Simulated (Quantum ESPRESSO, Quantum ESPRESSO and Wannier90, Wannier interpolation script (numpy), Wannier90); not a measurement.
# Strain and the Hall conductivities of AlRu

Aim: follow the Hall conductivities of AlRu as the cell is strained.

Method: PBE, plane waves, spinors with spin–orbit coupling; Wannier interpolation, in Quantum ESPRESSO and Wannier90.

## (1) Set-up

It takes space group Pm-3m (No. 221, cubic). The conventional cell has a = 2.992 Å, b = 2.992 Å, c = 2.992 Å, α = 90.00°, β = 90.00°, γ = 90.00°. Nearest to Al lie 8 Ru at 2.59 Å. Nearest to Ru lie 8 Al at 2.59 Å. Farther neighbours are not listed.

The cell is taken from the Crystallography Open Database. 

## (2) The state with spin–orbit coupling, Quantum ESPRESSO

Without spin–orbit coupling the spin Hall conductivity of a non-magnetic crystal vanishes, so the run uses two-component states. It also sets the energy scale for the windows of the Wannier step.

The input, scf.in:

```
&control
  calculation = 'scf', prefix = 'w', outdir = './tmp', pseudo_dir = './pseudo'
/
&system
  ibrav = 0, nat = 2, ntyp = 2
  ecutwfc = 71
  occupations = 'smearing', smearing = 'fd', degauss = 0.003675
  nbnd = 37
  noncolin = .true., lspinorb = .true.
/
&electrons
  conv_thr = 1e-09, mixing_beta = 0.4, mixing_mode = 'plain', electron_maxstep = 100
/
CELL_PARAMETERS angstrom
 2.99160000 0.00000000 0.00000000
 0.00000000 2.99160000 0.00000000
 0.00000000 0.00000000 2.99160000
ATOMIC_SPECIES
 Al 1.0 Al.upf
 Ru 1.0 Ru.upf
ATOMIC_POSITIONS crystal
 Al 0.00000000 0.00000000 0.00000000
 Ru 0.50000000 0.50000000 0.50000000
K_POINTS automatic
 7 7 7 0 0 0
```

Command:

```
$ OMP_NUM_THREADS=1 mpirun -n 4 pw.x -nk 4 -in scf.in > scf.out
```

The program printed:

```text
[excerpt: banner, timings and solver notes left out]
Program PWSCF v.7.5 starts
     bravais-lattice index     =            0
     lattice parameter (alat)  =       5.6533  a.u.
     unit-cell volume          =     180.6788 (a.u.)^3
     number of atoms/cell      =            2
     number of atomic types    =            2
     number of electrons       =        19.00
     number of Kohn-Sham states=           37
[...]
Called by electrons:
     Called by c_bands:
     Called by *egterg:
     Called by h_psi:
                                        0.00s GPU  (     183 calls)
     General routines
     Parallel routines
=------------------------------------------------------------------------------=
   JOB DONE.
=------------------------------------------------------------------------------=
=------------------------------------------------------------------------------=
   JOB DONE.
=------------------------------------------------------------------------------=
[key lines of the parts left out:]
!    total energy              =    -206.88325161 Ry
the Fermi energy is    16.2278 ev
convergence has been achieved in   8 iterations
```

The job ended after 7.5 s (4 MPI ranks of Arm Neoverse V1, shared host; 30 s of CPU time).

Numbers from this step:

```
Fermi energy : 16.23 eV
```

The run, held to time reversal, converged; its Fermi energy lies at 16.23 eV on this program's zero.

## (3) States on the Wannier mesh

This interface needs every point of a uniform mesh, without symmetry, and many empty states for the outer window.

The input, nscf.in:

```
&control
  calculation = 'nscf', prefix = 'w', outdir = './tmp', pseudo_dir = './pseudo', verbosity = 'low'
/
&system
  ibrav = 0, nat = 2, ntyp = 2
  ecutwfc = 71
  occupations = 'smearing', smearing = 'fd', degauss = 0.003675
  nbnd = 62
  noncolin = .true., lspinorb = .true.
  nosym = .true., noinv = .true.
/
&electrons
  conv_thr = 1e-09, mixing_beta = 0.4, mixing_mode = 'plain', electron_maxstep = 100, diago_full_acc = .true.
/
CELL_PARAMETERS angstrom
 2.99160000 0.00000000 0.00000000
 0.00000000 2.99160000 0.00000000
 0.00000000 0.00000000 2.99160000
ATOMIC_SPECIES
 Al 1.0 Al.upf
 Ru 1.0 Ru.upf
ATOMIC_POSITIONS crystal
 Al 0.00000000 0.00000000 0.00000000
 Ru 0.50000000 0.50000000 0.50000000
K_POINTS crystal
125
 0.0000000000 0.0000000000 0.0000000000 0.00800000
 0.0000000000 0.0000000000 0.2000000000 0.00800000
 0.0000000000 0.0000000000 0.4000000000 0.00800000
 ... (the rest of the uniform mesh)
```

Command:

```
$ OMP_NUM_THREADS=1 mpirun -n 4 pw.x -nk 4 -in nscf.in > nscf.out
```

The program printed:

```text
[excerpt: banner, timings and solver notes left out]
[banner, memory and clock lines left out]
     bravais-lattice index     =            0
     lattice parameter (alat)  =       5.6533  a.u.
     unit-cell volume          =     180.6788 (a.u.)^3
     number of atoms/cell      =            2
     number of atomic types    =            2
     number of electrons       =        19.00
     number of Kohn-Sham states=           62
     kinetic-energy cutoff     =      71.0000  Ry
     charge density cutoff     =     284.0000  Ry
[...]
Dense  grid:    14531 G-vectors     FFT dimensions: (  32,  32,  32)
     The potential is recalculated from file :
     ./tmp/w.save/charge-density
     Starting wfcs are   28 randomized atomic wfcs +   34 random wfcs
     Band Structure Calculation
     End of band structure calculation
     Number of k-points >= 100: set verbosity='high' to print the bands.
     the Fermi energy is    16.3419 ev
     (compare with:    16.2278 eV, computed in scf)
     XML data file, pseudopotentials, collected wavefunctions
                                        0.00s GPU  (    1334 calls)
                                        0.00s GPU  (    1334 calls)
```

Run time: 87 s. Hardware: 4 MPI ranks; 5.8 min of CPU time.

## (4) The interface to Wannier90

Overlaps between neighbouring points give spreads and the position operator; the spin matrices serve the spin current.

The input, pw2wan.in:

```
&inputpp
  outdir = './tmp', prefix = 'w', seedname = 'w'
  write_mmn = .true., write_amn = .true., write_spn = .true., spn_formatted = .true.
/
```

Command:

```
$ OMP_NUM_THREADS=1 mpirun -n 4 pw2wannier90.x -in pw2wan.in > pw2wannier90.out
```

The program printed:

```text
[excerpt: banner, timings and solver notes left out]
[banner, memory and clock lines left out]
     Reading nscf_save data
     ./tmp/w.save/
     IMPORTANT: XC functional enforced from input :
     Exchange-correlation= PBE
                           (   1   4   3   4   0   0   0)
     Any further DFT definition will be discarded
     Please, verify this is what you really want
     Reading collected, re-writing distributed wavefunctions
      Spin CASE ( non-collinear )
  Wannier mode is: standalone
  -----------------
  *** Reading nnkp
  -----------------
[...]
0.000000    0.000000    0.000000  1  1  1    1.000000
[... cut ...]
  *** Compute  A projections
  Number of local k points =      125
  AMN calculated
  ---------------
  *** Compute  M
  ---------------
  Number of local k points =      125
  MMN calculated
  ------------------
  *** Compute  Spin
  ------------------
  Number of local k points =      125
  SPIN calculated
  *** Orbital terms are not computed
  *** SHC terms are not computed
  ----------------
  *** Write bands
  ----------------
  *** Plot info is not printed
  *** Parity info is not printed
  ------------
  *** Stop pp
  ------------
     Internal routines:
     Internal routines:
```

It took 23 s on 4 MPI ranks; 92 s of CPU time.

## (5) Wannier90

The subspace is chosen for smoothness across the zone with the frozen states kept; with no localisation steps the functions are the projections of the trial orbitals on that subspace.

The input, w.win:

```
num_wann = 26
num_bands = 54
exclude_bands = 1-8
dis_win_max = 52.15
dis_froz_max = 19.23
dis_num_iter = 100
dis_conv_tol = 1e-7
dis_mix_ratio = 0.8
num_iter = 0
conv_tol = 1e-6
conv_window = 4
num_print_cycles = 50
guiding_centres = true
spinors = true
spn_formatted = true
write_u_matrices = true
begin projections
f=0.000000,0.000000,0.000000:s;p
f=0.500000,0.500000,0.500000:s;p;d
end projections
begin unit_cell_cart
ang
 2.99160000 0.00000000 0.00000000
 0.00000000 2.99160000 0.00000000
 0.00000000 0.00000000 2.99160000
end unit_cell_cart
begin atoms_frac
Al 0.00000000 0.00000000 0.00000000
Ru 0.50000000 0.50000000 0.50000000
end atoms_frac
mp_grid = 5 5 5
begin kpoints
 0.0000000000 0.0000000000 0.0000000000
 0.0000000000 0.0000000000 0.2000000000
 0.0000000000 0.0000000000 0.4000000000
 ... (the rest of the uniform mesh)
end kpoints
```

Command:

```
$ OMP_NUM_THREADS=1 mpirun -n 4 wannier90.x w > wannier90.out
```

The program printed:

```text
[excerpt: banners, tables of k-points and intermediate centres left out]
                                    SYSTEM
                                    ------
                              Lattice Vectors (Ang)
                    a_1     2.991600   0.000000   0.000000
                    a_2     0.000000   2.991600   0.000000
                    a_3     0.000000   0.000000   2.991600
                   Unit Cell Volume:      26.77383  (Ang^3)
                        Reciprocal-Space Vectors (Ang^-1)
                    b_1     2.100276   0.000000   0.000000
[...]
 All done: wannier90 exiting
```

Read from the output:

| Quantity | Value |
| --- | --- |
| gauge-invariant spread | 23.06 Å² |
| diagonal spread | 1.04e-4 Å² |
| off-diagonal spread | 16.02 Å² |
| total spread | 39.08 Å² |

Interpolated by postw90 (geninterp) along a path through the zone, the model misses the run's bands near the Fermi energy by 7.3 meV r.m.s. (38 meV at most).

## (6) Berry-phase sums

The spin Berry curvature peaks sharply where spin–orbit coupling splits states near the Fermi energy, so the sum is repeated on finer meshes, and a temperature smooths the occupation step.

A script takes Wannier90's subspace and gauge as they are, with no iterations of its own, and reads the exact spin matrices. Pairs of states closer than 0.02 eV are damped in the spin and orbital sums (the key broadening serves the optics alone). Meshes are rounded to multiples of the Wannier mesh, and the results are averaged over the point group, which imposes its zeros and equalities. The key l_leaves_out drops the listed p shells from the orbital operator. 

The input, berry.in:

```
seed = w
model = wannier90
reduce_mesh = true
fermi_energy = 16.22778
temperature = 300
threads = 4
electrons = 11
meshes = 35 35 35  70 70 70  105 105 105
outer_window = 6.33 52.15
frozen_window = 6.33 19.23
l_leaves_out = 4  # p shells of the metals
broadening = 0.05
```

Command:

```
$ python berry.py berry.in
```

The program printed:

```text
Wannier interpolation of Berry-phase quantities

 bands 54, functions 26, k-points 125 (5 5 5), neighbours 6
 states in the outer window: 48 to 52; frozen: 12 to 14
 subspace: Omega_I = 23.0568 A^2 [...]; least singular value of the projections 1.75e-01; [...]; share on the trial orbitals 0.9767
 total spread 39.0778 A^2
   n      centre (A)                     spread (A^2)
   1    0.0000    0.0000    0.0000     1.5067
   2    0.0000    0.0000    0.0000     1.5067
   3    0.0000    0.0000    0.0000     1.5310
   4    0.0000    0.0000    0.0000     1.5310
   5    0.0000    0.0000    0.0000     1.5310
   6    0.0000    0.0000    0.0000     1.5310
[...]
sums are averaged over 96 operations of the point group (48 with time reversal)
 Fermi level of the model for 11 electrons at 300 K: 16.2108 eV (-17 meV from the typed one)
 model ready after 5 s

 anomalous Hall conductivity at the Fermi level (S/cm)
   mesh            T = 0: yz          zx          xy    |  T: yz          zx          xy       seconds   points summed
   35   35   35          0.0         0.0         0.0  |         0.0         0.0         0.0      14.7     42875
   70   70   70          0.0         0.0         0.0  |         0.0         0.0         0.0       5.3     15000
  105  105  105          0.0         0.0         0.0  |         0.0         0.0         0.0      12.3     35750
 mesh 35 35 35: spin Hall z:xy x:yz y:zx     101.8     101.8     101.8; orbital    1011.2    1011.2    1011.2; Nernst   0.000   0.000   0.000
 mesh 70 70 70: spin Hall z:xy x:yz y:zx     102.2     102.2     102.2; orbital    1001.3    1001.3    1001.3; Nernst   0.000   0.000   0.000
 mesh 105 105 105: spin Hall z:xy x:yz y:zx     101.9     101.9     101.9; orbital    1002.5    1002.5    1002.5; Nernst   0.000   0.000   0.000
 largest part removed by the averaging on the shifted mesh 35 35 35 (noise of model and mesh): ahc 0, shc 9, ohc 43

 at the Fermi level, T = 300 K: states below 11.000, density of states 1.622 /eV a cell
[...]
plasma energies xx yy zz (eV):    7.629    7.629    7.629
[...]
spin Hall conductivity ((hbar/e) S/cm); rows current, columns field
   x         0.0        0.0        0.0
             0.0        0.0      101.9
             0.0     -101.9        0.0
   y         0.0        0.0     -101.9
             0.0        0.0        0.0
           101.9        0.0        0.0
   z         0.0      101.9        0.0
          -101.9        0.0        0.0
             0.0        0.0        0.0
 orbital (atom-centred) Hall conductivity ((hbar/e) S/cm); rows current, columns field
   x         0.0        0.0        0.0
             0.0        0.0     1002.5
             0.0    -1002.5        0.0
   y         0.0        0.0    -1002.5
             0.0        0.0        0.0
          1002.5        0.0        0.0
   z         0.0     1002.5        0.0
         -1002.5        0.0        0.0
             0.0        0.0        0.0
[...]
done after 37 s
```

The job ended after 37 s (4 threads; peak memory 0.38 GiB; 2.3 min of CPU time).

The model follows the run's bands within 1.5 eV of the Fermi energy to 7.3 meV r.m.s. and 38 meV at worst, inside the 50 and 400 meV that were set as limits.

On the meshes from coarse to fine the spin Hall component z:xy at 300 K reads 102, 102 and 102 (hbar/e) S/cm. The last step changes it by under 1 %, so at the Fermi energy the sum has settled for this model.

T = 300 K, mesh [105, 105, 105]. Spin Hall conductivity, z:xy = x:yz = y:zx against shift of the Fermi energy, zero at the neutral filling:

```csv
shift of the Fermi energy (eV),"spin Hall conductivity, z:xy = x:yz = y:zx ((hbar/e) S/cm)"
-1.50,-886
-1.40,-1002
-1.35,-1041
-1.25,-970
-1.20,-842
-1.10,-575
-1.00,-339
-0.95,-263
-0.85,-184
-0.75,-171
-0.70,-170
-0.60,-126
-0.55,-57.2
-0.45,92.8
-0.35,137
-0.30,139
-0.20,132
-0.10,118
-0.05,109
0.00,102
0.05,98.4
0.10,95.9
0.20,62.1
0.30,31.3
0.35,24
0.45,13.8
0.55,5.5
0.60,1.9
0.70,-4
0.75,-6.5
0.85,-10
0.95,-11.3
1.00,-11.2
1.10,-10.1
1.20,-5.3
1.25,-1.8
1.35,9.4
1.40,19.5
1.50,49.1
```

## (7) Self-consistent run, Quantum ESPRESSO

The cell is changed (axial strain -0.040, counted from the unstrained cell), and the chain is run anew.

The cell differs from the one that the last finished run ended in (a 2.992 → 3.053 Å, b 2.992 → 3.053 Å, c 2.992 → 2.872 Å).

Edit scf.in of step 2 so:

```diff
@@ -14,5 +14,5 @@
 CELL_PARAMETERS angstrom
- 2.99160000 0.00000000 0.00000000
- 0.00000000 2.99160000 0.00000000
- 0.00000000 0.00000000 2.99160000
+ 3.05328896 0.00000000 0.00000000
+ 0.00000000 3.05328896 0.00000000
+ 0.00000000 0.00000000 2.87193600
 ATOMIC_SPECIES
```

Command:

```
$ OMP_NUM_THREADS=1 mpirun -n 4 pw.x -nk 4 -in scf.in > scf.out
```

The program printed:

```text
[excerpt: banner, timings and solver notes left out]
[banner, memory and clock lines left out]
     bravais-lattice index     =            0
     lattice parameter (alat)  =       5.7699  a.u.
     unit-cell volume          =     180.6788 (a.u.)^3
     number of atoms/cell      =            2
     number of atomic types    =            2
     number of electrons       =        19.00
     number of Kohn-Sham states=           37
[...]
The total energy is F=E-TS. E is the sum of the following terms:
     one-electron contribution =     -69.47330335 Ry
     hartree contribution      =      45.61498852 Ry
     xc contribution           =     -36.51777119 Ry
     ewald contribution        =    -146.50382867 Ry
     convergence has been achieved in   9 iterations
     XML data file, charge density, pseudopotentials, collected wavefunctions
                                        0.00s GPU  (     367 calls)
                                        0.00s GPU  (     367 calls)
[key lines of the parts left out:]
!    total energy              =    -206.88076988 Ry
the Fermi energy is    16.2548 ev
```

Run time: 16 s. Hardware: 4 MPI ranks.

This step gave:

| Quantity | Value |
| --- | --- |
| Fermi energy | 16.25 eV |

The run, held to time reversal, converged; its Fermi energy lies at 16.25 eV on this program's zero.

## (8) Wannier90

Wannier90 is run for this member, with no localisation steps.

Edit w.win of step 5 so:

```diff
@@ -3,4 +3,4 @@
 exclude_bands = 1-8
-dis_win_max = 52.15
-dis_froz_max = 19.23
+dis_win_max = 52.52
+dis_froz_max = 19.25
 dis_num_iter = 100
@@ -22,5 +22,5 @@
 ang
- 2.99160000 0.00000000 0.00000000
- 0.00000000 2.99160000 0.00000000
- 0.00000000 0.00000000 2.99160000
+ 3.05328896 0.00000000 0.00000000
+ 0.00000000 3.05328896 0.00000000
+ 0.00000000 0.00000000 2.87193600
 end unit_cell_cart
```

Command:

```
$ OMP_NUM_THREADS=1 mpirun -n 4 wannier90.x w > wannier90.out
```

The program printed:

```text
[excerpt: banners, tables of k-points and intermediate centres left out]
                                    SYSTEM
                                    ------
                              Lattice Vectors (Ang)
                    a_1     3.053289   0.000000   0.000000
                    a_2     0.000000   3.053289   0.000000
                    a_3     0.000000   0.000000   2.871936
                   Unit Cell Volume:      26.77383  (Ang^3)
                        Reciprocal-Space Vectors (Ang^-1)
                    b_1     2.057842   0.000000   0.000000
[...]
 All done: wannier90 exiting
```

Numbers from this step:

```
gauge-invariant spread : 23.08 Å²
diagonal spread        : 9.05e-5 Å²
off-diagonal spread    : 16.04 Å²
total spread           : 39.12 Å²
```

Interpolated by postw90 (geninterp) along a path through the zone, the model misses the run's bands near the Fermi energy by 11 meV r.m.s. (70 meV at most).

(Part 1 of 2 ends here.)

[Logs and program files are shortened in this print: banners, set-up blocks, solver, clock and traceback lines can be left out without a mark of their own.]

[Logs are printed without paths, hosts, clocks, repeated set-up lines and the standing remarks that a program may print on its own settings, such as how far it seeks lower states.]

[Hosts, paths, dates, database ids (printed as entryN), source tags and the programs' standing remarks are cut or masked in the printed files.]

[Where a cell is said to come from a database of computed structures, the database is the Materials Project.]

[Lattice constants of own cells that a recipe calls measured were typed without a cited source.]
